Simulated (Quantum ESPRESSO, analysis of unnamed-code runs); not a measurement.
# Vibrations at H_P in AlP (F-43m) from displaced atoms (Quantum ESPRESSO)

Aim: the highest vibrational modes at H_P in AlP (F-43m), charge +1, from forces under small displacements. Model: a cell of 54 host atoms with 1 P taken out and 1 H put in.

Program: Quantum ESPRESSO 7.5. Level of theory: Quantum ESPRESSO plane-wave DFT, PBE, GBRV 1.5 PBE potentials; relaxation and finite-displacement force constants of a defect supercell. Results are calculated unless marked as measured.

**1. The starting structure**

The cell holds 54 atoms: 27 Al, 26 P and 1 H. Cell: a = 11.679 Å, b = 11.679 Å, c = 11.679 Å, α = 60.0°, β = 60.0°, γ = 60.0°. It derives from AlP. Nearest the centre at fractional (0.417, 0.417, 0.417): H28 at 0.01 Å, Al33 at 2.36 Å, Al29 at 2.37 Å, Al27 at 2.38 Å, Al45 at 2.38 Å, P34 at 3.86 Å, P16 at 3.87 Å, P26 at 3.89 Å. The cell carries charge +1.

The host's cell was relaxed beforehand at this level; the supercell's shortest repeat is 11.7 Å, and it is sampled at the zone centre.

**2. Relaxation**

Harmonic modes want a structure without forces; the start is slightly displaced and has no symmetry.

Input file pw.in:

```
&CONTROL
  calculation = 'relax'
  prefix = 'pwscf'
  outdir = './tmp'
  pseudo_dir = './pseudo'
  tprnfor = .true.
  disk_io = 'low'
  nstep = 90
  forc_conv_thr = 0.00047
  etot_conv_thr = 0.0001
/
&SYSTEM
  ibrav = 0
  nat = 54
  ntyp = 3
  ecutwfc = 45
  ecutrho = 360
  nbnd = 114
  occupations = 'smearing'
  smearing = 'fd'
  degauss = 0.00073499
  nspin = 2
  starting_magnetization(1) = 0.1667
  starting_magnetization(2) = 0.1
  starting_magnetization(3) = 0.5
  tot_magnetization = 1
  tot_charge = 1
  nosym = .true.
/
&ELECTRONS
  conv_thr = 5d-08
  electron_maxstep = 100
  mixing_beta = 0.3
/
&IONS
  ion_dynamics = 'bfgs'
/
ATOMIC_SPECIES
Al    26.9815 al_pbe_v1.uspp.F.UPF
P     30.9738 p_pbe_v1.5.uspp.F.UPF
H      1.0080 h_pbe_v1.4.uspp.F.UPF
CELL_PARAMETERS angstrom
   0.0000000000    8.2586221311    8.2586221311
   8.2586221311    0.0000000000    8.2586221311
   8.2586221311    8.2586221311    0.0000000000
ATOMIC_POSITIONS crystal
Al     0.0000212301   -0.0005191422    0.0005213765
P      0.0828286558    0.0820368995    0.0830121998
Al     0.0007154933   -0.0016094799    0.3350520511
P      0.0846657626    0.0826491121    0.4162239295
Al    -0.0009672928    0.0009141632    0.6659439656
P      0.0810655820    0.0847699247    0.7498262765
Al    -0.0011170599    0.3311052800   -0.0012251064
P      0.0826421548    0.4178505382    0.0817224696
Al    -0.0025976867    0.3313598706    0.3355915004
P      0.0838813978    0.4163244035    0.4160305108
Al     0.0000670785    0.3314889867    0.6657318528
P      0.0842979626    0.4142353254    0.7509622635
Al     0.0003026938    0.6653039890    0.0013036090
P      0.0835930145    0.7498561646    0.0832742863
Al     0.0024156749    0.6667190005    0.3310559507
P      0.0856271918    0.7479229223    0.4159336909
Al     0.0030914479    0.6649596986    0.6672085426
P      0.0850138449    0.7493669202    0.7484548310
Al     0.3340645465   -0.0008520275    0.0005091456
P      0.4167534966    0.0820193091    0.0858592684
Al     0.3328436835    0.0007208054    0.3329814853
P      0.4170405459    0.0826031066    0.4152406115
Al     0.3323552014   -0.0014257699    0.6697248466
P      0.4161663950    0.0802148056    0.7516752318
Al     0.3348071548    0.3341426076   -0.0016505221
P      0.4154087148    0.4172551802    0.0839969728
Al     0.3345554196    0.3313338323    0.3348784085
H      0.4171529757    0.4159610042    0.4168207594
Al     0.3324903013    0.3341554391    0.6654862368
P      0.4187216077    0.4157979196    0.7500630778
Al     0.3336535942    0.6657291063    0.0008937087
P      0.4162360771    0.7514901774    0.0837541158
Al     0.3332873534    0.6636463892    0.3340089826
P      0.4174212639    0.7476108790    0.4153590531
Al     0.3344675849    0.6640217699    0.6696095298
P      0.4178675578    0.7496945608    0.7491721807
Al     0.6672777904    0.0006647482   -0.0009851516
P      0.7485172180    0.0846722996    0.0829386668
Al     0.6659129704    0.0012256378    0.3321717865
P      0.7518369612    0.0818464534    0.4165952543
Al     0.6659411116    0.0005101260    0.6663187466
P      0.7511162685    0.0828760848    0.7468287747
Al     0.6677828448    0.3290457488    0.0004215031
P      0.7492523773    0.4188291581    0.0825452936
Al     0.6662864845    0.3359823239    0.3309221873
P      0.7483822105    0.4177869466    0.4181649358
Al     0.6669239445    0.3350714006    0.6646382356
P      0.7497261091    0.4154997063    0.7501809146
Al     0.6672164714    0.6684000563   -0.0028705160
P      0.7510292278    0.7489949735    0.0840584931
Al     0.6664918378    0.6658239571    0.3329148092
P      0.7493796051    0.7500756520    0.4166054706
Al     0.6686879963    0.6676495747    0.6631798760
P      0.7499586485    0.7506540318    0.7481268183
K_POINTS gamma
```

Command:

```
$ OMP_NUM_THREADS=1 mpirun -n 4 pw.x -in pw.in > pw.out
```

Output:

```text
[shortened: banners, details of potentials and solvers, and blank lines are left out]
     gamma-point specific algorithms are used
     bravais-lattice index     =            0
     lattice parameter (alat)  =      22.0710  a.u.
     unit-cell volume          =    7602.3767 (a.u.)^3
     number of atoms/cell      =           54
     number of atomic types    =            3
     number of electrons       =       211.00 (up: 106.00, down: 105.00)
     number of Kohn-Sham states=          114
     kinetic-energy cutoff     =      45.0000  Ry
     charge density cutoff     =     360.0000  Ry
     scf convergence threshold =      5.0E-08
     mixing beta               =       0.3000
     number of iterations used =            8  plain     mixing
     energy convergence thresh.=      1.0E-04
     force convergence thresh. =      4.7E-04
     Exchange-correlation=  SLA  PW   PBX  PBC
                           (   1   4   3   4   0   0   0)
     nstep                     =           90
     crystal axes: (cart. coord. in units of alat)
               a(1) = (   0.000000   0.707107   0.707107 )
               a(2) = (   0.707107   0.000000   0.707107 )
               a(3) = (   0.707107   0.707107   0.000000 )
     PseudoPot. # 1 for Al read from file:
     al_pbe_v1.uspp.F.UPF
     Pseudo is Ultrasoft + core correction, Zval =  3.0
[...]
PseudoPot. # 2 for P  read from file:
     p_pbe_v1.5.uspp.F.UPF
     Pseudo is Ultrasoft + core correction, Zval =  5.0
[...]
PseudoPot. # 3 for H  read from file:
     h_pbe_v1.4.uspp.F.UPF
     Pseudo is Ultrasoft, Zval =  1.0
     atomic species   valence    mass     pseudopotential
     Al                3.00    26.98150     Al( 1.00)
     P                 5.00    30.97380     P ( 1.00)
     H                 1.00     1.00800     H ( 1.00)
     Starting magnetic structure
     atomic species   magnetization
     Al              0.167
     P               0.100
     H               0.500
     No symmetry found
     site n.     atom                  positions (alat units)
         1        Al     tau(   1) = (   0.0000016   0.0003837  -0.0003521  )
         2        P      tau(   2) = (   0.1167073   0.1172672   0.1165776  )
         3        Al     tau(   3) = (   0.2357795   0.2374235  -0.0006321  )
         4        P      tau(   4) = (   0.3527565   0.3541825   0.1183095  )
[...]
number of k points=     1  Fermi-Dirac smearing, width (Ry)=  0.0007
                       cart. coord. in units 2pi/alat
        k(    1) = (   0.0000000   0.0000000   0.0000000), wk =   1.0000000
     Dense  grid:   438688 G-vectors     FFT dimensions: ( 135, 135, 135)
     Smooth grid:   155022 G-vectors     FFT dimensions: (  96,  96,  96)
     Generating pointlists ...
     new r_m :   0.0823 (alat units)  1.8166 (a.u.) for type    1
     new r_m :   0.0823 (alat units)  1.8166 (a.u.) for type    2
     new r_m :   0.0834 (alat units)  1.8412 (a.u.) for type    3
     starting charge     211.9293, renormalised to     211.0000
     Self-consistent Calculation
     iteration #  1     ecut=    45.00 Ry     beta= 0.30
     total energy              =    -587.28757108 Ry
     estimated scf accuracy    <       3.37715274 Ry
     total magnetization       =     1.00 Bohr mag/cell
     absolute magnetization    =     1.16 Bohr mag/cell
     iteration #  2     ecut=    45.00 Ry     beta= 0.30
     total energy              =    -587.46706766 Ry
     estimated scf accuracy    <       0.88764716 Ry
     total magnetization       =     1.00 Bohr mag/cell
[...]
c_bands:  2 eigenvalues not converged
[...]
[... 366 further cycles ...]
[...]
iteration #  6     ecut=    45.00 Ry     beta= 0.30
     total energy              =    -587.71624485 Ry
     estimated scf accuracy    <          1.5E-09 Ry
     total magnetization       =     1.00 Bohr mag/cell
     absolute magnetization    =     1.14 Bohr mag/cell
     iteration #  7     ecut=    45.00 Ry     beta= 0.30
     Magnetic moment per site  (integrated on atomic sphere of radius R)
     atom   1 (R=0.066)  charge=  0.3750  magn=  0.0000
     atom   2 (R=0.082)  charge=  2.8470  magn= -0.0006
     atom   3 (R=0.066)  charge=  0.3664  magn=  0.0018
     atom   4 (R=0.082)  charge=  2.8471  magn= -0.0006
[...]
End of self-consistent calculation
 ------ SPIN UP ------------
          k = 0.0000 0.0000 0.0000 ( 19391 PWs)   bands (ev):
    -6.6409  -5.6609  -5.6528  -5.6284  -5.6147  -5.5925  -5.5908  -5.5714
    -5.4324  -5.2654  -5.2336  -5.2318  -5.2162  -5.2128  -4.9726  -4.6306
    -4.6207  -4.5844  -4.5568  -4.5482  -4.5442  -4.5427  -4.5306  -4.5065
    -4.4994  -4.4979  -1.1865  -0.2222  -0.1891  -0.1747  -0.1669  -0.1596
[...]
------ SPIN DOWN ----------
          k = 0.0000 0.0000 0.0000 ( 19391 PWs)   bands (ev):
    -6.6312  -5.6426  -5.6393  -5.6162  -5.6072  -5.5856  -5.5834  -5.5708
    -5.4237  -5.2502  -5.2261  -5.2251  -5.2077  -5.2070  -4.9644  -4.6217
    -4.6012  -4.5703  -4.5491  -4.5430  -4.5418  -4.5380  -4.5272  -4.5042
    -4.4979  -4.4935  -1.0488  -0.1868  -0.1819  -0.1713  -0.1631  -0.1500
[...]
the spin up/dw Fermi energies are     6.5095    5.6261 ev
!    total energy              =    -587.71624485 Ry
     estimated scf accuracy    <          2.3E-10 Ry
     smearing contrib. (-TS)   =      -0.00000000 Ry
     internal energy E=F+TS    =    -587.71624485 Ry
     The total energy is F=E-TS. E is the sum of the following terms:
     one-electron contribution =      75.54063712 Ry
     hartree contribution      =      55.55163576 Ry
     xc contribution           =    -270.37776288 Ry
     ewald contribution        =    -448.43075485 Ry
     total magnetization       =     1.00 Bohr mag/cell
     absolute magnetization    =     1.14 Bohr mag/cell
     convergence has been achieved in   7 iterations
     Forces acting on atoms (cartesian axes, Ry/au):
     atom    1 type  1   force =     0.00002197   -0.00014403    0.00051292
     atom    2 type  2   force =    -0.00023807   -0.00002080   -0.00028897
     atom    3 type  1   force =    -0.00018601    0.00001184    0.00042551
     atom    4 type  2   force =     0.00022858    0.00032792   -0.00016530
[...]
Total force =     0.002295     Total SCF correction =     0.000017
     Energy error            =      1.4E-05 Ry
     Gradient error          =      7.8E-04 Ry/Bohr
     number of scf cycles    =  38
     number of bfgs steps    =  37
     energy             old  =    -587.7162313050 Ry
     energy             new  =    -587.7162448534 Ry
     CASE: energy            _new < energy            _old
     new trust radius        =       0.0022659747 bohr
     new conv_thr            =       0.0000000005 Ry
ATOMIC_POSITIONS (crystal)
Al              -0.0023082276       -0.0030519248        0.0025979213
P                0.0808509588        0.0802127034        0.0859774514
Al              -0.0018646873       -0.0024735509        0.3351572303
P                0.0809645328        0.0802694810        0.4187135592
[...]
Generating pointlists ...
     Self-consistent Calculation
     iteration #  1     ecut=    45.00 Ry     beta= 0.30
     total energy              =    -587.71625258 Ry
     estimated scf accuracy    <       0.00000232 Ry
     total magnetization       =     1.00 Bohr mag/cell
     absolute magnetization    =     1.14 Bohr mag/cell
     iteration #  2     ecut=    45.00 Ry     beta= 0.30
     total energy              =    -587.71625282 Ry
     estimated scf accuracy    <       0.00000049 Ry
     total magnetization       =     1.00 Bohr mag/cell
[...]
iteration #  6     ecut=    45.00 Ry     beta= 0.30
     total energy              =    -587.71625295 Ry
     estimated scf accuracy    <          7.5E-10 Ry
     total magnetization       =     1.00 Bohr mag/cell
     absolute magnetization    =     1.14 Bohr mag/cell
     iteration #  7     ecut=    45.00 Ry     beta= 0.30
     Magnetic moment per site  (integrated on atomic sphere of radius R)
     atom   1 (R=0.066)  charge=  0.3750  magn=  0.0000
     atom   2 (R=0.082)  charge=  2.8470  magn= -0.0006
     atom   3 (R=0.066)  charge=  0.3664  magn=  0.0018
     atom   4 (R=0.082)  charge=  2.8470  magn= -0.0006
[...]
End of self-consistent calculation
 ------ SPIN UP ------------
          k = 0.0000 0.0000 0.0000 ( 19391 PWs)   bands (ev):
    -6.6410  -5.6618  -5.6536  -5.6296  -5.6142  -5.5917  -5.5903  -5.5709
    -5.4322  -5.2659  -5.2339  -5.2315  -5.2165  -5.2125  -4.9721  -4.6307
    -4.6217  -4.5844  -4.5568  -4.5475  -4.5440  -4.5431  -4.5312  -4.5056
    -4.4986  -4.4980  -1.1861  -0.2224  -0.1889  -0.1749  -0.1667  -0.1594
[...]
------ SPIN DOWN ----------
          k = 0.0000 0.0000 0.0000 ( 19391 PWs)   bands (ev):
    -6.6313  -5.6435  -5.6400  -5.6174  -5.6066  -5.5848  -5.5830  -5.5703
    -5.4235  -5.2507  -5.2264  -5.2249  -5.2074  -5.2073  -4.9640  -4.6219
    -4.6022  -4.5702  -4.5491  -4.5423  -4.5415  -4.5384  -4.5279  -4.5033
    -4.4971  -4.4936  -1.0484  -0.1870  -0.1818  -0.1715  -0.1627  -0.1500
[...]
the spin up/dw Fermi energies are     6.5092    5.6258 ev
!    total energy              =    -587.71625296 Ry
     estimated scf accuracy    <          1.2E-10 Ry
     smearing contrib. (-TS)   =      -0.00000000 Ry
     internal energy E=F+TS    =    -587.71625296 Ry
     The total energy is F=E-TS. E is the sum of the following terms:
     one-electron contribution =      75.53319037 Ry
     hartree contribution      =      55.55540449 Ry
     xc contribution           =    -270.37785778 Ry
     ewald contribution        =    -448.42699004 Ry
     total magnetization       =     1.00 Bohr mag/cell
     absolute magnetization    =     1.14 Bohr mag/cell
     convergence has been achieved in   7 iterations
     Forces acting on atoms (cartesian axes, Ry/au):
     atom    1 type  1   force =     0.00012139   -0.00013700    0.00022584
     atom    2 type  2   force =    -0.00006547    0.00006730   -0.00005942
     atom    3 type  1   force =    -0.00015082    0.00000578    0.00036309
     atom    4 type  2   force =     0.00017661    0.00023252   -0.00005661
[...]
Total force =     0.001693     Total SCF correction =     0.000014
     Energy error            =      8.1E-06 Ry
     Gradient error          =      4.0E-04 Ry/Bohr
     bfgs converged in  39 scf cycles and  38 bfgs steps
     (criteria: energy <  1.0E-04 Ry, force <  4.7E-04 Ry/Bohr)
     End of BFGS Geometry Optimization
     Final energy             =    -587.7162529553 Ry
Begin final coordinates
ATOMIC_POSITIONS (crystal)
Al              -0.0023082276       -0.0030519248        0.0025979213
P                0.0808509588        0.0802127034        0.0859774514
Al              -0.0018646873       -0.0024735509        0.3351572303
P                0.0809645328        0.0802694810        0.4187135592
[...]
End final coordinates
   JOB DONE.
```

Elapsed: 49 min, on 4 MPI ranks of Arm Neoverse V1, shared host; peak memory 2.5 GiB; 3.3 h of CPU time.

(Part 1 of 2 ends here.)

[Logs are printed without paths, hosts, clocks, repeated set-up lines and the standing remarks that a program may print on its own settings, such as how far it seeks lower states.]

[Hosts, paths, dates, database ids (printed as entryN), source tags and the programs' standing remarks are cut or masked in the printed files.]
